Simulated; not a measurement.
Consider GdGe2Rh2, space group I4/mmm.

```
Gd Ge Rh
1.0
    -2.06055    2.06055    5.18318
     4.12110   -4.12110   10.36636
     2.06055    2.06055   -5.18318
Gd Ge Rh
2 4 4
Direct
  0.00000 0.00000 0.00000
  0.00000 0.50000 0.00000
  0.62270 0.31135 0.00000
  0.62270 0.81135 0.00000
  0.37730 0.18865 0.00000
  0.37730 0.68865 0.00000
  0.75000 0.12500 0.50000
  0.75000 0.62500 0.50000
  0.25000 0.37500 0.50000
  0.25000 0.87500 0.50000
```

Computed with an electronic-structure code: PBE with U = 6 eV on Gd f; plane-wave spin-polarised DFT, collinear, default PAW files, self-consistent single point. Settings: cutoff 420 eV, 12×6×12 k-mesh, Fermi-Dirac occupations, smearing width 0.1 eV, initial order antiferro q=(0,1/2,0) +-, supercell matrix ([1, 0, 0], [0, 2, 0], [0, 0, 1]), start orbitals atoms, PAW set soft 2, starting moments 7 -7 0 0 0 0 0 0 0 0 μB. Functional: PBE with U = 6 eV on Gd f. The cell is a computed entry of a database, at its computed volume; whether it is the phase that this substance takes at low temperature was not checked, so the results belong to this structure alone. The 4f shell is half filled, so it carries no orbital moment to first order.

Question: Give the site moment at this level of theory.

By Hund's rule a half-filled 4f shell holds seven parallel spins, so Gd carries about 7 μB. Opposed moments of equal size cancel, so the cell has no net moment. Symmetry leaves 3 kinds of site among the 10 atoms, and equivalent atoms carry values of equal size. Of the site moment by atom, the largest in size is 7.11 μB, on Gd1.

Site moment by atom:

```tsv
atom	site moment (μB)
Gd1	7.11
Gd2	-7.11
Ge3	0.00
Ge4	0.00
Ge5	0.00
Ge6	0.00
Rh7	-0.01
Rh8	0.01
Rh9	0.01
Rh10	-0.01
```

Run time: 3.7 min on 4 threads of Arm Neoverse V1, shared host (SCF, PBE+U, spin-polarised, GdGe2Rh2, 10 atoms, k-mesh 12×6×12, cutoff 420 eV).

[Logs and program files are shortened in this print: banners, set-up blocks, solver, clock and traceback lines can be left out without a mark of their own.]

[Logs are printed without paths, hosts, clocks, repeated set-up lines and the standing remarks that a program may print on its own settings, such as how far it seeks lower states.]

[Hosts, paths, dates, database ids (printed as entryN), source tags and the programs' standing remarks are cut or masked in the printed files.]

[Where a cell is said to come from a database of computed structures, the database is the Materials Project.]
